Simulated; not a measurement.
An input for the program (HgS (Cinnabar)):

```yaml
crystal:
  lattice:
    - [4.145, 0.0, 0.0]
    - [-2.0725, 3.5896752987, 0.0]
    - [0.0, 0.0, 9.496]
  atoms:
    - { symbol: Hg, position: [0.7198, 0.0, 0.6666666667] }
    - { symbol: Hg, position: [0.0, 0.7198, 0.3333333333] }
    - { symbol: Hg, position: [0.2802, 0.2802, 0.0] }
    - { symbol: S, position: [0.4889, 0.0, 0.1666666667] }
    - { symbol: S, position: [0.0, 0.4889, 0.8333333333] }
    - { symbol: S, position: [0.5111, 0.5111, 0.5] }
kpoints:
  mp_grid: { grid: [6, 6, 2] }
hamiltonian:
  xc: pbe
scf:
  occupations: { method: fixed }
gw:
  n_empty_bands: 149
  ecut_chi: 60
  qp_bands: [v2, c2]
  qp_kpoints: band_edges
  screening: { model: contour_deformation }
```

```sh
dft run input.yaml --threads 3 --pin off --max-ram 92160MiB --backend cuda --events-out ev --progress --plain --runs-dir out --devices 1 --max-vram 13GiB  # rebuilt from the run's record
```

Q: How long will it take on 1 × NVIDIA H100 80GB HBM3 (shared by 6 runs) with 3 threads of AMD EPYC 7R13 (Zen 3), shared host, and how much memory?

It took 20 s; on shared hardware allow 9.9 s to 39 s. Peak host memory was 1.3 GiB. The sizes that set the cost: 2683 plane waves a state, 14 irreducible k points, 188 bands summed, 149 plane waves in the screening and 6 SCF cycles.

The screening grows as filled bands × empty bands × pairs of k points, times the square of the screening basis for the matrix.

[Paths, hosts, dates, memory and timing lines, banners, echoed tables and standing remarks are left out of the program output.]

[Logs are printed without paths, hosts, clocks, repeated set-up lines and the standing remarks that a program may print on its own settings, such as how far it seeks lower states.]

[Runs of the session that timed out or met a known fault of the program may be left out.]

[Cells called generated may have been cut or substituted from an entry of the Crystallography Open Database or the Materials Project.]

[Hosts, paths, dates, database ids (printed as entryN), source tags and the programs' standing remarks are cut or masked in the printed files.]
